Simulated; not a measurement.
**LiMnVO4: paramagnetic NMR shifts**

Wanted: contact shifts and dipolar anisotropies of 7Li, 17O and 51V in paramagnetic LiMnVO4 at 320 K.

Main program and level: unnamed code; DFT, PBEsol+U, plane-wave PAW, default files (PAW set soft_2), collinear spin, scalar-relativistic.

## Step 1: Set-up

The structure is orthorhombic, space group Imma (No. 74). Conventional cell: a = 5.990 Å, b = 6.175 Å, c = 8.399 Å, α = 90.00°, β = 90.00°, γ = 90.00°. Nearest to Mn lie 6 O at 2.19 Å. V has 4 O at 1.71 to 1.76 Å nearest. O has 1 V at 1.76 Å and 1 Li at 2.12 Å and 2 Mn at 2.19 Å nearest. O has 1 V at 1.71 Å and 1 Mn at 2.19 Å and 2 Li at 2.26 Å nearest. Nearest to Li lie 6 O at 2.12 to 2.26 Å. Farther neighbours and most contacts between anions are not listed.

Coordinates:

```cif
data_structure
_symmetry_space_group_name_H-M 'P 1'
_symmetry_Int_Tables_number 1
_cell_length_a 6.0115
_cell_length_b 6.0115
_cell_length_c 6.0115
_cell_angle_alpha 120.232
_cell_angle_beta 118.194
_cell_angle_gamma 91.377
_cell_volume 155.33
loop_
_atom_site_label
_atom_site_type_symbol
_atom_site_fract_x
_atom_site_fract_y
_atom_site_fract_z
_atom_site_occupancy
Mn1 Mn 0.00000 0.50000 0.50000 1
Mn2 Mn 0.50000 0.50000 0.00000 1
V3 V 0.12832 0.87832 0.25000 1
V4 V 0.87168 0.12168 0.75000 1
O5 O 0.24815 0.23986 0.49171 1
O6 O 0.76420 0.23990 0.52430 1
O7 O 0.78440 0.76010 0.02430 1
O8 O 0.24815 0.75644 0.00829 1
O9 O 0.75185 0.24356 0.99171 1
O10 O 0.21560 0.23990 0.97570 1
O11 O 0.23580 0.76010 0.47570 1
O12 O 0.75185 0.76014 0.50829 1
Li13 Li 0.50000 0.00000 0.00000 1
Li14 Li 0.50000 0.50000 0.50000 1
```

The cell is a computed entry of the Materials Project; it need not be the form that is stable at ambient conditions. The atoms were relaxed beforehand at this level of theory at fixed cell, with all moments parallel.

## Step 2: Saturated spin state

The hyperfine field is read from the state with all Mn moments parallel, which stands for the saturated paramagnet. A Hubbard U holds the open shell closer to the ion than the plain functional does, which changes how much spin reaches the ligands.

The input, input.yaml:

```yaml
crystal:
  lattice:
    - [-2.9951911881, 3.0874304392, 4.1993695001]
    - [2.9951911881, -3.0874304392, 4.1993695001]
    - [2.9951911881, 3.0874304392, -4.1993695001]
  atoms:
    - { symbol: Mn, position: [0.0, 0.5, 0.5], spin: 5.0 }
    - { symbol: Mn, position: [0.5, 0.5, 0.0], spin: 5.0 }
    - { symbol: V, position: [0.1283162903, 0.8783162903, 0.25] }
    - { symbol: V, position: [0.8716837097, 0.1216837097, 0.75] }
    - { symbol: O, position: [0.2481510939, 0.2398613355, 0.4917102416] }
    - { symbol: O, position: [0.7642029201, 0.2399035597, 0.5242993604] }
    - { symbol: O, position: [0.7843958007, 0.7600964403, 0.0242993604] }
    - { symbol: O, position: [0.2481510939, 0.7564408523, 0.0082897584] }
    - { symbol: O, position: [0.7518489061, 0.2435591477, 0.9917102416] }
    - { symbol: O, position: [0.2156041993, 0.2399035597, 0.9757006396] }
    - { symbol: O, position: [0.2357970799, 0.7600964403, 0.4757006396] }
    - { symbol: O, position: [0.7518489061, 0.7601386645, 0.5082897584] }
    - { symbol: Li, position: [0.5, 0.0, 0.0] }
    - { symbol: Li, position: [0.5, 0.5, 0.5] }
magnetization:
  spin_polarized: true
kpoints:
  mp_grid: { grid: [5, 5, 5] }
scf:
  lower_state_search: "off"
  occupations: { method: fermi_dirac, width: 0.02 }
hamiltonian:
  xc: pbesol
  hubbard: [{ species: Mn, l: d, u_eff: 3.9 }]
output:
  efg:
    contact_densities: true
    quadrupole_moments_barn: { Mn: 0.33, V: -0.052, O: -0.02558, Li: -0.0401 }
  forces: false
  write_density: true
  write_potential: true
  elf: true
  volumetric_format: npy
```

Command:

```
> dft run input.yaml --threads 4 --pin off --max-ram 8192MiB --backend cpu --events-out ev --progress --plain --runs-dir out
```

Numbers of over 12 decimals in the logs are rounded to 6 here.

What it wrote:

```text
[a pick of lines, long numbers rounded; other set-up, energy and force rows are left out]
Functional definition: PBEsol
Crystal: 14 atoms, lattice volume = 155.334 Å³
Basis set: ecut = 420 eV, 3015 PW (Γ)
Symmetry: 8 space group operations
Magnetic group: BNS 74.554 (UNI 652), of the structure as read, at distance tolerance 5.4e-5 Å
k-points: 27 of 125
Functional: x = pbesol(κ = 0.804, μ = 0.123457), c = pbesol(β = 0.046)
SCF iter   1: F=—  HF=-18414.922267 eV  |F-HF|=—  |Δ(HF+E_count)|=         —  Δρ=7.50e-2 (↑7.34e-2 ↓7.50e-2)  dr2=3.06e1  dr2_m=3.01e-1  M=10.000 μB ∫|m|=10.000 μB  β_m=0.30  ethr=3.10e-3  ⟨swp⟩=6.0  Hψ=13230  notcnv=0  defer=50
preconditioner: auto → Resta (q_TF=auto, 2.576 Å⁻¹)  ε∞=7.2  [insulator: Δε(μ)=0.203 eV  Ē_g=10.319 eV  σ=0.020 eV  W_gap=0.98  n_scr=54 (ndim 8)  ℏωp=25.6 eV  f_vac=0.000  D(μ)=0.02/eV (n_scr^D=0)  ε∞_Penn≈7.2]
SCF iter   2: F=—  HF=-18409.401734 eV  |F-HF|=—  |Δ(HF+E_count)|=    5.52e0  Δρ=3.16e-2 (↑3.16e-2 ↓2.33e-2)  dr2=4.92e0  dr2_m=6.25e-2  M=10.000 μB ∫|m|=10.001 μB  β_m=0.30  ethr=3.10e-3  ⟨swp⟩=2.5  Hψ=8432  notcnv=0  defer=551
SCF iter   3: F=—  HF=-18408.441321 eV  |F-HF|=—  |Δ(HF+E_count)|=   9.60e-1  Δρ=1.55e-2 (↑1.55e-2 ↓1.30e-2)  dr2=1.28e0  dr2_m=1.64e-2  M=10.000 μB ∫|m|=10.005 μB  β_m=0.30  ethr=3.10e-3  ⟨swp⟩=2.7  Hψ=8264  notcnv=0  defer=602
SCF iter   4: F=—  HF=-18408.236099 eV  |F-HF|=—  |Δ(HF+E_count)|=   2.05e-1  Δρ=8.98e-3 (↑8.98e-3 ↓8.61e-3)  dr2=3.73e-1  dr2_m=1.42e-2  M=10.000 μB ∫|m|=10.008 μB  β_m=0.30  ethr=1.17e-3  ⟨swp⟩=3.1  Hψ=6506  notcnv=0  defer=604
SCF iter   5: F=—  HF=-18408.234210 eV  |F-HF|=—  |Δ(HF+E_count)|=   1.89e-3  Δρ=7.13e-3 (↑7.13e-3 ↓6.27e-3)  dr2=2.16e-1  dr2_m=9.04e-3  M=10.000 μB ∫|m|=10.012 μB  β_m=0.63  ethr=3.39e-4  ⟨swp⟩=2.5  Hψ=4031  notcnv=0  defer=605
SCF iter   6: F=—  HF=-18408.298897 eV  |F-HF|=—  |Δ(HF+E_count)|=   6.47e-2  Δρ=7.06e-3 (↑6.23e-3 ↓7.06e-3)  dr2=3.35e-1  dr2_m=6.01e-4  M=10.000 μB ∫|m|=10.023 μB  β_m=0.50  ethr=1.97e-4  ⟨swp⟩=2.5  Hψ=5706  notcnv=0  defer=604
SCF iter   7: F=—  HF=-18408.268493 eV  |F-HF|=—  |Δ(HF+E_count)|=   3.04e-2  Δρ=1.75e-3 (↑1.75e-3 ↓9.53e-4)  dr2=7.65e-3  dr2_m=7.87e-4  M=10.000 μB ∫|m|=10.033 μB  β_m=0.61  ethr=1.97e-4  ⟨swp⟩=2.7  Hψ=5552  notcnv=0  defer=608
SCF iter   8: F=—  HF=-18408.270497 eV  |F-HF|=—  |Δ(HF+E_count)|=   2.00e-3  Δρ=6.06e-4 (↑6.06e-4 ↓4.60e-4)  dr2=9.54e-4  dr2_m=9.96e-5  M=10.000 μB ∫|m|=10.036 μB  β_m=0.64  ethr=6.96e-6  ⟨swp⟩=2.5  Hψ=5938  notcnv=0  defer=618
SCF iter   9: F=—  HF=-18408.270955 eV  |F-HF|=—  |Δ(HF+E_count)|=   4.58e-4  Δρ=3.00e-4 (↑3.00e-4 ↓1.84e-4)  dr2=2.26e-4  dr2_m=2.48e-5  M=10.000 μB ∫|m|=10.037 μB  β_m=0.82  ethr=8.67e-7  ⟨swp⟩=2.0  Hψ=6555  notcnv=0  defer=621
SCF iter  10: F=—  HF=-18408.271103 eV  |F-HF|=—  |Δ(HF+E_count)|=   1.47e-4  Δρ=1.77e-4 (↑1.77e-4 ↓1.63e-4)  dr2=1.70e-4  dr2_m=2.33e-6  M=10.000 μB ∫|m|=10.037 μB  β_m=0.82  ethr=2.06e-7  ⟨swp⟩=2.0  Hψ=5454  notcnv=0  defer=621
SCF iter  11: F=—  HF=-18408.271099 eV  |F-HF|=—  |Δ(HF+E_count)|=   3.75e-6  Δρ=2.67e-5 (↑2.67e-5 ↓2.42e-5)  dr2=4.70e-6  dr2_m=2.34e-7  M=10.000 μB ∫|m|=10.037 μB  β_m=0.91  ethr=1.55e-7  ⟨swp⟩=2.0  Hψ=5071  notcnv=0  defer=621
SCF iter  12: F=—  HF=-18408.271282 eV  |F-HF|=—  |Δ(HF+E_count)|=   1.83e-4  Δρ=1.30e-5 (↑1.30e-5 ↓1.00e-5)  dr2=6.23e-7  dr2_m=1.21e-8  M=10.000 μB ∫|m|=10.037 μB  β_m=0.94  ethr=4.27e-9  ⟨swp⟩=2.2  Hψ=5149  notcnv=0  defer=621
SCF iter  13: F=—  HF=-18408.271282 eV  |F-HF|=—  |Δ(HF+E_count)|=   4.71e-8  Δρ=4.46e-6 (↑4.46e-6 ↓3.45e-6)  dr2=1.05e-7  dr2_m=2.65e-9  M=10.000 μB ∫|m|=10.037 μB  β_m=0.92  ethr=5.66e-10  ⟨swp⟩=2.0  Hψ=5363  notcnv=0  defer=621
SCF iter  14: F=-18408.271282 eV  HF=-18408.271282 eV  |F-HF|=1.63e-8  |Δ(HF+E_count)|=   3.33e-9  Δρ=3.54e-6 (↑3.54e-6 ↓8.54e-7)  dr2=2.04e-8  dr2_m=3.15e-9  M=10.000 μB ∫|m|=10.037 μB  ethr=9.09e-11  ⟨swp⟩=9.5  Hψ=13857  notcnv=0
SCF 1 converged in 14 iterations: F = -18408.271282 eV  dr2 = 2.04e-8
SCF converged after 14 iterations
Magnetization: 10.0000 μB (60.0000 up, 50.0000 down)
Absolute magnetization: 10.0387 μB (∫|ρ↑−ρ↓|, with the PAW one-centre terms)
Per-site moments (μB) at R_I (Å): [(4.198455, 0.901602), (4.198455, 0.901602), (0.116294, 0.705865), (0.116294, 0.705865), (0.012835, 0.727391), (0.013056, 0.705865), (0.013056, 0.705865), (0.012835, 0.727391), (0.012835, 0.727391), (0.013056, 0.705865), (0.013056, 0.705865), (0.012835, 0.727391), (-0.000359145, 0.872766), (-0.000359145, 0.872766)]
Free energy (F): -18408.271282 eV
Fermi energy:    8.426279 eV
--- PAW observables at the nuclei: V_zz in 10²¹ V/m², potentials from the cell's mean, atoms counted from 1 ---
  atom   1  Mn V_zz =    +2.100081   η = 0.1239   by run symmetry: allowed   C_q = +16.7573 MHz
            electrostatic potential = -3027.048883 V   contact ρ = 87574.638821 e/Å³   contact ρ_s (e/Å³): all electrons -4.384073, valence +5.481194
  atom   2  Mn V_zz =    +2.100081   η = 0.1239   by run symmetry: allowed   C_q = +16.7573 MHz
            electrostatic potential = -3027.048883 V   contact ρ = 87574.638821 e/Å³   contact ρ_s (e/Å³): all electrons -4.384073, valence +5.481194
  atom   3  V  V_zz =    -0.340646   η = 0.1541   by run symmetry: allowed   C_q = +0.4283 MHz
            electrostatic potential = -2687.378224 V   contact ρ = 65855.718704 e/Å³   contact ρ_s (e/Å³): all electrons +0.183993, valence +0.468485
  atom   4  V  V_zz =    -0.340646   η = 0.1541   by run symmetry: allowed   C_q = +0.4283 MHz
            electrostatic potential = -2687.378224 V   contact ρ = 65855.718704 e/Å³   contact ρ_s (e/Å³): all electrons +0.183993, valence +0.468485
  atom   5  O  V_zz =    +3.557911   η = 0.3617   by run symmetry: allowed   C_q = -2.2006 MHz
            electrostatic potential = -621.714347 V   contact ρ = 2144.099361 e/Å³   contact ρ_s (e/Å³): all electrons +0.642548, valence +0.648235
  atom   6  O  V_zz =    +2.859323   η = 0.1293   by run symmetry: allowed   C_q = -1.7686 MHz
            electrostatic potential = -621.833889 V   contact ρ = 2144.937726 e/Å³   contact ρ_s (e/Å³): all electrons +0.341245, valence +0.356823
  atom   7  O  V_zz =    +2.859323   η = 0.1293   by run symmetry: allowed   C_q = -1.7686 MHz
            electrostatic potential = -621.833889 V   contact ρ = 2144.937726 e/Å³   contact ρ_s (e/Å³): all electrons +0.341245, valence +0.356823
  atom   8  O  V_zz =    +3.557911   η = 0.3617   by run symmetry: allowed   C_q = -2.2006 MHz
            electrostatic potential = -621.714347 V   contact ρ = 2144.099361 e/Å³   contact ρ_s (e/Å³): all electrons +0.642548, valence +0.648235
  atom   9  O  V_zz =    +3.557911   η = 0.3617   by run symmetry: allowed   C_q = -2.2006 MHz
            electrostatic potential = -621.714347 V   contact ρ = 2144.099361 e/Å³   contact ρ_s (e/Å³): all electrons +0.642548, valence +0.648235
  atom  10  O  V_zz =    +2.859323   η = 0.1293   by run symmetry: allowed   C_q = -1.7686 MHz
            electrostatic potential = -621.833889 V   contact ρ = 2144.937726 e/Å³   contact ρ_s (e/Å³): all electrons +0.341245, valence +0.356823
  atom  11  O  V_zz =    +2.859323   η = 0.1293   by run symmetry: allowed   C_q = -1.7686 MHz
            electrostatic potential = -621.833889 V   contact ρ = 2144.937726 e/Å³   contact ρ_s (e/Å³): all electrons +0.341245, valence +0.356823
  atom  12  O  V_zz =    +3.557911   η = 0.3617   by run symmetry: allowed   C_q = -2.2006 MHz
            electrostatic potential = -621.714347 V   contact ρ = 2144.099361 e/Å³   contact ρ_s (e/Å³): all electrons +0.642548, valence +0.648235
  atom  13  Li V_zz =    +0.165647   η = 0.5603   by run symmetry: allowed   C_q = -0.1606 MHz
            electrostatic potential = -169.554911 V   contact ρ = 92.854302 e/Å³   contact ρ_s (e/Å³): all electrons -0.005519, valence -0.005473
  atom  14  Li V_zz =    +0.165647   η = 0.5603   by run symmetry: allowed   C_q = -0.1606 MHz
            electrostatic potential = -169.554911 V   contact ρ = 92.854302 e/Å³   contact ρ_s (e/Å³): all electrons -0.005519, valence -0.005473
--- Band table (eV; the first three rows and the last of 54) ---
  k-point 0 ↑: bands = ["-72.8409", "-72.8380", "-57.2647", "-57.2632", "-41.7997", "-41.7720", "-41.6936", "-41.6872", "-41.6820", "-41.6769", "-36.2621", "-36.2534", "-31.3365", "-31.3298", "-31.3065", "-31.3002", "-31.2730", "-31.2658", "-10.7253", "-9.9412", "-9.8771", "-9.8293", "-9.6764", "-9.6482", "-9.6132", "-9.4773", "1.3885", "1.8092", "1.8206", "1.9007", "2.1077", "2.1379", "2.1411", "2.2010", "2.4710", " [...]
  k-point 1 ↑: bands = ["-72.8405", "-72.8381", "-57.2645", "-57.2635", "-41.7969", "-41.7744", "-41.6923", "-41.6867", "-41.6825", "-41.6789", "-36.2611", "-36.2541", "-31.3359", "-31.3306", "-31.3058", "-31.3008", "-31.2720", "-31.2664", "-10.6184", "-9.9989", "-9.9231", "-9.8334", "-9.6753", "-9.6576", "-9.5954", "-9.5138", "1.4904", "1.8856", "1.9131", "1.9597", "2.1111", "2.1359", "2.1908", "2.3156", "2.4539", " [...]
  k-point 2 ↑: bands = ["-72.8396", "-72.8387", "-57.2642", "-57.2639", "-41.7896", "-41.7810", "-41.6887", "-41.6854", "-41.6838", "-41.6835", "-36.2588", "-36.2561", "-31.3344", "-31.3324", "-31.3042", "-31.3024", "-31.2699", "-31.2679", "-10.3517", "-10.0999", "-9.9891", "-9.9530", "-9.6686", "-9.6640", "-9.5760", "-9.5581", "1.7038", "1.8858", "2.0769", "2.0822", "2.2132", "2.2741", "2.3017", "2.3106", "2.3320",  [...]
  k-point 26 ↓: bands = ["-67.8884", "-67.8849", "-57.0928", "-57.0927", "-36.9530", "-36.9175", "-36.8282", "-36.8142", "-36.8070", "-36.8064", "-36.2617", "-36.2548", "-31.1594", "-31.1493", "-31.1360", "-31.1359", "-31.1175", "-31.1091", "-10.1977", "-9.9990", "-9.9600", "-9.7469", "-9.6748", "-9.6394", "-9.5770", "-9.3857", "1.9969", "2.3526", "2.5378", "2.9389", "2.9971", "3.1189", "3.2776", "3.3054", "3.3373",  [...]
Occupation matrices written to <dir>
```

Wall time 18 s (4 threads of Arm Neoverse V1, shared host); peak memory 1 GiB.

The cell holds 10.00 μB on 2 Mn, so S = 2.50. The contact field is B = (2μ₀/3) μB ρ_s, 7.769 T for 1 e/Å³, and A_iso = γB/(2πS) sums over all ions. The valence part leaves out the polarisation of the shells that the files keep in the core (H has none; for Li and Na most or all inner electrons count as valence):

```
site  atom  atoms in cell                            links to Mn  field (T)  valence part (T)  A_iso (MHz)
  Li    13              2    4 Mn through links of 85 to 89° (8)    -0.0429           -0.0425       -0.284
O(1)     5              4               bonded to 2 Mn at 2.19 Å       4.99              5.04        -11.5
O(2)     6              4               bonded to 1 Mn at 2.19 Å       2.65              2.77        -6.12
   V     3              2  6 Mn through links of 126 to 129° (6)       1.43              3.64         6.41
```

Spin density in the ac plane of the conventional cell at fractional y = 0.250, with atoms of V and O and Li within 0.2 Å of it.

Ten even steps from '_' (0.00 e/Å³) to '@' (0.19 e/Å³), each cell a mean:
```
....____..______....____....____..
++::__________________________..==
@@--__________________________..##
**--__________________________..++
::..____________________________..
__________________________________
______________..::..______________
______________--**==..____________
______________==@@##..____________
______________--++==..____________
..______..____..::..____....____..
..____..::______________..::____..
..______..______________....____..
__________________________________
__________________________________
__________________________________
__________________________________
__________________________________
__________________________________
__________________________________
__________________________________
________..______....____....______
________::..____....____::..______
```
Columns run along a (6.0 Å), rows up along c (8.4 Å), edges of the conventional cell, whose origin can differ from the input's. Atoms in or near the plane, at fractional coordinates: V at (0.00, 0.88), V at (0.50, 0.62), O at (0.24, 0.00), O at (0.76, 0.00), O at (0.74, 0.50), O at (0.26, 0.50), Li at (0.75, 0.25), Li at (0.25, 0.25).

## Step 3: One ion reversed at a time

Above the ordering point the moments are not free: their couplings set the Weiss constant, which scales every shift. Reversing one ion measures these couplings, and shows at once how much of each shift that ion sends.

Edit input.yaml of step 2 so:

```diff
@@ -6,4 +6,4 @@
   atoms:
-    - { symbol: Mn, position: [0.0, 0.5, 0.5], spin: 5.0 }
-    - { symbol: Mn, position: [0.5, 0.5, 0.0], spin: 5.0 }
+    - { symbol: Mn, position: [0.0, 0.5, 0.5], spin: -4.2 }
+    - { symbol: Mn, position: [0.5, 0.5, 0.0], spin: 4.2 }
     - { symbol: V, position: [0.1283162903, 0.8783162903, 0.25] }
@@ -35,5 +35 @@
   forces: false
-  write_density: true
-  write_potential: true
-  elf: true
-  volumetric_format: npy
```

What it wrote:

```text
[a pick of lines, long numbers rounded; other set-up, energy and force rows are left out]
[...]
atom   1  Mn V_zz =    +2.127661   η = 0.1241   by run symmetry: allowed   C_q = +16.9774 MHz
[...]
atom   2  Mn V_zz =    +2.127581   η = 0.1240   by run symmetry: allowed   C_q = +16.9767 MHz
[...]
atom   3  V  V_zz =    -0.343289   η = 0.0087   by run symmetry: allowed   C_q = +0.4316 MHz
[...]
atom   4  V  V_zz =    -0.343289   η = 0.0087   by run symmetry: allowed   C_q = +0.4316 MHz
[...]
atom   5  O  V_zz =    +3.541592   η = 0.3678   by run symmetry: allowed   C_q = -2.1906 MHz
[...]
atom   6  O  V_zz =    +2.833448   η = 0.1365   by run symmetry: allowed   C_q = -1.7525 MHz
[...]
atom   7  O  V_zz =    +2.833418   η = 0.1365   by run symmetry: allowed   C_q = -1.7525 MHz
[...]
atom   8  O  V_zz =    +3.541592   η = 0.3678   by run symmetry: allowed   C_q = -2.1906 MHz
[...]
atom   9  O  V_zz =    +3.541592   η = 0.3678   by run symmetry: allowed   C_q = -2.1906 MHz
[...]
atom  10  O  V_zz =    +2.833418   η = 0.1365   by run symmetry: allowed   C_q = -1.7525 MHz
[...]
atom  11  O  V_zz =    +2.833448   η = 0.1365   by run symmetry: allowed   C_q = -1.7525 MHz
[...]
atom  12  O  V_zz =    +3.541592   η = 0.3678   by run symmetry: allowed   C_q = -2.1906 MHz
[...]
atom  13  Li V_zz =    +0.165685   η = 0.5626   by run symmetry: allowed   C_q = -0.1607 MHz
[...]
atom  14  Li V_zz =    +0.165685   η = 0.5626   by run symmetry: allowed   C_q = -0.1607 MHz
[...]
Occupation matrices written to <dir>
```

The job ended after 19 s (4 threads; peak memory 1.2 GiB; 73 s of CPU time).

(Part 1 of 2 ends here.)

[Logs are printed without paths, hosts, clocks, repeated set-up lines and the standing remarks that a program may print on its own settings, such as how far it seeks lower states.]

[Hosts, paths, dates, database ids (printed as entryN), source tags and the programs' standing remarks are cut or masked in the printed files.]
